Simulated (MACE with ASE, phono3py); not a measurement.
# Lattice thermal conductivity of CeO₂ extrapolated from 200–500 K to 800 K and 100 K

Ceria with the fluorite structure works hot, in catalysts and solid oxide cells, while its conductivity is often listed only near room temperature. I have the calculated lattice conductivity κ at 200, 300 and 500 K. Before relying on a fitted law outside that range, I want to know what it gives at 800 K and at 100 K, where I have kept the full calculation aside.

## Why the resistivity should be nearly a straight line

For a cubic crystal in the relaxation-time picture,

$$\kappa=\tfrac13\sum C\,v^2\tau ,$$

summed over phonon modes, with $C$ the heat capacity of a mode per volume, $v$ its group velocity and $\tau$ its lifetime. At fixed volume I take $v$ as independent of temperature. When $k_BT$ is large against $\hbar\omega$,

$$C\propto 1-\frac{1}{12}\left(\frac{\hbar\omega}{k_BT}\right)^2,\qquad n+\tfrac12\simeq\frac{k_BT}{\hbar\omega}+\frac{\hbar\omega}{12k_BT}.$$

The leading terms give constant $C$, a scattering rate proportional to $T$, and so $\kappa\propto1/T$.

The corrections compete. A phonon ω that splits into ω′ and ω″ does so at a rate containing $n'+n''+1$, whose correction is $+\hbar\omega/12k_BT$. If it merges with ω′ into ω″, the factor is $n'-n''$ and the correction is $-\hbar\omega/12k_BT$: the partners freeze out. On cooling, the fall of $C$ and the splitting term therefore raise the resistivity $W=1/\kappa$ above proportionality, and the merging term lowers it. Isotopes add a rate independent of $T$.

Over a limited range I replace all this by $W=a+bT$. The engineer's alternative is $\kappa=\kappa_{300}(T/300\ \mathrm{K})^{-m}$. Differentiating the line gives a local exponent $m=bT/(a+bT)=1-a/W$, so a negative $a$ means $m>1$.

## The line through three temperatures

The conductivities come from three-phonon and isotope scattering, with forces from a machine-learned potential. The starting structure came from the Crystallography Open Database.

| quantity | symbol | value | unit | origin |
| --- | --- | --- | --- | --- |
| upper withheld temperature | $T^*$ | 800 | K | setting of the series |
| lower withheld temperature | $T_l$ | 100 | K | setting of the series |
| conductivity at 200 K | $\kappa_1$ | 15.33 | W/(m K) | computed [1] |
| conductivity at 500 K | $\kappa_3$ | 6.110 | W/(m K) | computed [1] |

[1] Computed: phono3py 4.10.0, machine-learned interatomic potential MACE-MPA-0 medium (trained on PBE and PBE+U energies and forces), no electrons; phono3py on the potential's forces.

I convert each κ to $W$ in units of $10^{-3}$ m K/W and subtract the means.

Fitted rows, W = 1000/κ; u = T less its mean, w = W less its mean; the sums of the last two columns are S_xx and S_xy (computed: phono3py 4.10.0, machine-learned interatomic potential MACE-MPA-0 medium (trained on PBE and PBE+U energies and forces), no electrons; phono3py on the potential's forces):

| κ (W/(m K)) | T (K) | W (10⁻³ m K/W) | u | w | u² | u·w |
| --- | --- | --- | --- | --- | --- | --- |
| 15.33 | 200 | 65.23 | −133.3 | −43.847 | 17769 | 5845 |
| 10.17 | 300 | 98.33 | −33.3 | −10.747 | 1109 | 358 |
| 6.110 | 500 | 163.67 | 166.7 | 54.593 | 27789 | 9101 |
| sum | 1000 | 327.23 |  |  | 46667 | 15304 |
| mean | 333.3 | 109.077 |  |  |  |  |

The slope and intercept are

$$b=\frac{S_{xy}}{S_{xx}}=\frac{15304}{46667}=0.3279\ \ (10^{-3}\ \mathrm{m\,K/W\ per\ K}),$$

$$a=\bar W-b\bar T=109.077-0.3279\times333.3=-0.212\ \ (10^{-3}\ \mathrm{m\,K/W}).$$

Residuals of the line, W less (intercept + slope × T) (arithmetic):

| T | W | line | residual |
| --- | --- | --- | --- |
| 200 | 65.23 | 65.368 | −0.138 |
| 300 | 98.33 | 98.158 | 0.172 |
| 500 | 163.67 | 163.738 | −0.068 |

The root of the sum of squared residuals, divided by $n-2=1$ before the root is taken, gives $s=0.23\times10^{-3}$ m K/W. This is as large as the intercept, so I can't read a physical meaning into the sign of $a$. The residuals are not noise, however. They run minus, plus, minus, by more than the rounding of κ explains, so $W$ bends slightly downward at both ends.

As a share of the resistivity at 300 K, the intercept is

$$\frac{a}{W}=\frac{-0.212}{-0.212+0.3279\times300}=-0.0022 .$$

Isotopes might have mattered here, so I compare with the isotopically pure crystal.

Resistivity added by isotopes: 1000/κ with natural isotopes less that of the isotopically pure crystal (computed: phono3py 4.10.0, machine-learned interatomic potential MACE-MPA-0 medium (trained on PBE and PBE+U energies and forces), no electrons; phono3py on the potential's forces):

| T (K) | κ pure (W/(m K)) | ΔW (10⁻³ m K/W) |
| --- | --- | --- |
| 200 | 15.36 | 0.13 |
| 300 | 10.18 | 0.10 |
| 500 | 6.115 | 0.13 |

Their contribution is constant within the rounding of κ, as expected, and too small to matter much in either extrapolation.

Are the other corrections weak too, or do they cancel? An acoustic phonon in ceria with $\hbar\omega/k_B$ of roughly 200 K has lost about 8 % of its classical heat capacity at 200 K, yet $W$ is proportional to $T$ there to about half a percent. That argues for cancellation.

## The four predictions

The line gives, at $T^*=800$ K and $T_l=100$ K,

$$\kappa^*_W=\frac{1000}{-0.212+0.3279\times800}=3.815\ \mathrm{W/(m\,K)},$$

$$\kappa_{l,W}=\frac{1000}{-0.212+0.3279\times100}=30.70\ \mathrm{W/(m\,K)}.$$

For the power law I use the two end points of the fitted range:

$$m=\frac{\ln(15.33/6.110)}{\ln(500/200)}=\frac{0.9199}{\ln(500/200)}=1.00 .$$

Starting each extrapolation from the nearer end,

$$\kappa^*_{\rm pow}=6.110\left(\frac{800}{500}\right)^{-1.00}=3.819\ \mathrm{W/(m\,K)},$$

$$\kappa_{l,\rm pow}=15.33\left(\frac{100}{200}\right)^{-1.00}=30.66\ \mathrm{W/(m\,K)}.$$

| step | symbol | value | unit |
| --- | --- | --- | --- |
| slope of the resistivity | $b$ | 0.3279 | 10⁻³ m K/W per K |
| intercept | $a$ | −0.212 | 10⁻³ m K/W |
| scatter about the line | $s$ | 0.23 | 10⁻³ m K/W |
| predicted κ at 800 K, linear resistivity | $\kappa^*_{W}$ | 3.815 | W/(m K) |
| exponent of the power law through the first and last fitted rows | $m$ | 1.00 | – |
| predicted κ at 800 K, power law | $\kappa^*_{\rm pow}$ | 3.819 | W/(m K) |
| predicted κ at 100 K, linear resistivity | $\kappa_{l,W}$ | 30.70 | W/(m K) |
| predicted κ at 100 K, power law | $\kappa_{l,\rm pow}$ | 30.66 | W/(m K) |
| intercept as a share of the resistivity at the middle fitted temperature | $a/W$ | −0.0022 | – |

## Against the full calculation

The reference is the same kind of calculation, with the same potential, run at the withheld temperatures.

| quantity | estimate | reference | unit | estimate less reference |
| --- | --- | --- | --- | --- |
| κ at 800 K, linear resistivity | 3.815 | 3.824 (a) | W/(m K) | −0.0090 (−0.2 %) |
| κ at 800 K, power law | 3.819 | 3.824 (a) | W/(m K) | −0.0050 (−0.1 %) |
| κ at 100 K, linear resistivity | 30.70 | 33.91 (a) | W/(m K) | −3.2 (−9.5 %) |
| κ at 100 K, power law | 30.66 | 33.91 (a) | W/(m K) | −3.2 (−9.6 %) |

(a) Full calculation of the withheld temperature, by phono3py 4.10.0, machine-learned interatomic potential MACE-MPA-0 medium (trained on PBE and PBE+U energies and forces), no electrons; phono3py on the potential's forces.

At 800 K both laws agree with it. I don't rank them: rounding $m$ to two decimals alone can move the power-law value by about 0.2 %. The agreement is also no surprise, because a three-phonon calculation at fixed volume must approach $1/T$ on heating.

At 100 K both estimates are nearly 10 % low. They agree with each other only because $a\approx0$ and $m\approx1$ make them almost the same law, so their agreement was no measure of their error.

The sign of the miss identifies the cause. From 200 to 100 K the calculated κ rises by a factor of about 2.2, more than the factor of two that $1/T$ allows. The heat capacity falls on cooling, the velocities are fixed and the isotope rate does not weaken, so the three-phonon lifetimes must grow faster than $1/T$. The freezing of the partners in merging processes, umklapp among them, has won, and the cancellation seen above 200 K has ended. The downward bend in the residuals had the right sign, but a straight line cannot use it.

For a real crystal there are further limits. Four-phonon scattering and thermal expansion, both left out, steepen the fall of κ at high temperature. The relaxation-time approximation counts normal processes as resistive and so puts κ too low. Oxygen vacancies and dopants, common in working ceria, add a nearly temperature-independent scattering rate; this pushes $a$ upward and $m$ below one, so the present fit should not be carried over to doped material.

## What limits the accuracy

Inserting the expression for $m$ into the power law gives, in round numbers,

$$\kappa^*_{\rm pow}\propto\kappa_3^{1.5}\,\kappa_1^{-0.5},\qquad \kappa_{l,\rm pow}\propto\kappa_1^{1.8}\,\kappa_3^{-0.8},$$

with $\kappa_1$ at 200 K and $\kappa_3$ at 500 K. An error of 1 % in the nearer end point alone becomes 1.5 % at 800 K and 1.8 % at 100 K.

The larger doubt is common to all the inputs. Potentials of this kind tend to be too soft, and an error of tens of percent in κ would not be unusual. A common factor passes straight into every prediction and cancels in the comparison, so the test above cannot detect it. For the real crystal at 800 K, the potential and the missing scattering limit the result, not the extrapolation. At 100 K the law itself adds its own error of nearly 10 %, which better inputs would not remove. I would use either law upward to 800 K within this model, and calculate afresh below 200 K.

Wall times in the study that this comes from, which may hold more runs than are used here (MACE-MPA-0, CeO2), all on 4 threads of Arm Neoverse V1, shared host:

| program | run | atoms | supercell | third-order supercell | dense mesh | runs | wall time |
| --- | --- | --- | --- | --- | --- | --- | --- |
| MACE with ASE | relax cell and atoms | 3 | – | – | – | 1 | 7.4 s |
| MACE with ASE | second- and third-order force constants | 3 in the unit cell | 4×4×4 | 3×3×3 | – | 1 | 7.8 min |
| phono3py | three-phonon scattering from given force constants | 3 in the unit cell | 4×4×4 | 3×3×3 | 17×17×17 | 2 | 85 to 89 s each |
